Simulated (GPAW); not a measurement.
# Bands by layer and vacuum level of monolayer T-PbI2

Wanted: the bands by layer, the work function or ionisation potential, and valence spectra of monolayer T-PbI2. Spin–orbit coupling is left out of the bands unless a step names it.

Method: DFT, PBEsol, PAW datasets of GPAW, plane waves, scalar-relativistic, in GPAW 26.7.0.

### 1. Set-up

Symmetry: P-3m1, No. 164, trigonal system. Conventional cell: a = 4.555 Å, b = 4.555 Å, c = 6.977 Å, α = 90.00°, β = 90.00°, γ = 120.00°. Nearest to Pb lie 6 I at 3.21 Å. Nearest to I lie 3 Pb at 3.21 Å. Farther neighbours and most contacts between anions are not listed.

Coordinates:

```xyz
3
Lattice="4.5550 0.0000 0.0000 -2.2775 3.9447 0.0000 0.0000 0.0000 6.9770" Properties=species:S:1:pos:R:3 pbc="T T T"
Pb    0.0000    0.0000    0.0000
I     2.2775    1.3149    5.1281
I     0.0000    2.6298    1.8489
```

### 2. The crystal that the slab is cut from

The crystal itself, as given and without relaxation, is the reference for what the surface changes.

run.py reads:

```python
import json
import numpy as np
from ase import Atoms
from ase.parallel import paropen
from gpaw import GPAW, PW, FermiDirac, Mixer, MixerDif, setup_paths

setup_paths.insert(0, '.')
atoms = Atoms(['Pb', 'I', 'I'],
              cell=[[4.555, 0.0, 0.0], [-2.2775, 3.944746, 0.0], [0.0, 0.0, 6.977]],
              scaled_positions=[[0.0, 0.0, 0.0], [0.666667, 0.333333, 0.735], [0.333333, 0.666667, 0.265]],
              pbc=(True, True, True))
params = dict(mode=PW(420),
              xc='PBEsol',
              kpts={'size': (6, 6, 4), 'gamma': True},
              occupations=FermiDirac(0.02),
              nbands=-4,
              maxiter=200,
              txt='gs.txt')
atoms.calc = calc = GPAW(**params)
atoms.get_potential_energy()
ef = calc.get_fermi_level()
nk, ns = len(calc.get_ibz_k_points()), calc.get_number_of_spins()
out = dict(free=atoms.get_potential_energy(force_consistent=True), ef=ef, nel=calc.get_number_of_electrons(), cell=atoms.cell[:], frac=atoms.get_scaled_positions(wrap=False),
           eig=[[calc.get_eigenvalues(k, s) for k in range(nk)] for s in range(ns)], forces=atoms.get_forces(apply_constraint=False))
with paropen('out.json', 'w') as f:
    json.dump(out, f, default=lambda a: a.tolist())
```

Command:

```
> gpaw-setup -f PBEsol Pb > setup.log
> gpaw-setup -f PBEsol I > setup.log
> OMP_NUM_THREADS=1 mpirun -n 4 gpaw python run.py > run.log
```

Then come: relaxing the atoms; bands by layer. Settings of the main run: cutoff 420 eV, 6×6×1 k-mesh, Fermi-Dirac occupations, smearing width 0.02 eV, gpaw pw, DOS method Gaussian, spectral half width 0.05 eV, supercell matrix ([1, 0, 0], [0, 1, 0], [0, 0, 1]), primitive lattice ([4.555, 0.0, 0.0], [-2.2775, 3.944746, 0.0], [0.0, 0.0, 18.69781]) Å, weights of the smooth orbitals' Fourier coefficients, renormalised.

What does the calculation give for the ionisation potential and electron affinity (Kohn–Sham)?

The valence top of monolayer T-PbI2 lies 6.33 eV below the vacuum and the lowest empty level 3.92 eV. The gap on the path is indirect, from a point between K and Γ to Γ. The scalar-relativistic gap is 0.31 eV wider than in the crystal as given, the usual direction, since the bands that disperse along the stacking narrow in few sheets; relaxation of the sheet may add to it.

- ionisation potential: 6.33 eV
- electron affinity (Kohn–Sham): 3.92 eV

The in-plane lattice is the parent's, not this functional's own, and band edges are sensitive to such strain. Where the k-mesh misses a band edge that the path finds, ionisation potential and affinity are moved to the path's edges (step: bands). Spin–orbit coupling is left out, which matters for the heavy atoms here. The affinity uses the Kohn–Sham gap, which is too small, so the true affinity is lower and the true ionisation potential usually higher.

Measured cost of the runs behind these results (GPAW, PBEsol, PbI2, 3 atoms, cutoff 420 eV), all on 4 MPI ranks of Intel Xeon Platinum 8259CL at 2.50GHz (Skylake/Cascade Lake), shared host:

| run | k-mesh | wall time |
| --- | --- | --- |
| SCF | 6×6×4 | 19 s |
| relaxation | 6×6×1 | 23 s |
| SCF and bands | 6×6×1 | 63 s |

[Logs are printed without paths, hosts, clocks, repeated set-up lines and the standing remarks that a program may print on its own settings, such as how far it seeks lower states.]

[Hosts, paths, dates, database ids (printed as entryN), source tags and the programs' standing remarks are cut or masked in the printed files.]

[Maps of the electrostatic potential energy from the unnamed code leave out the sawtooth potential of an applied field or a dipole correction, so their vacuum need not be flat; work functions include it.]
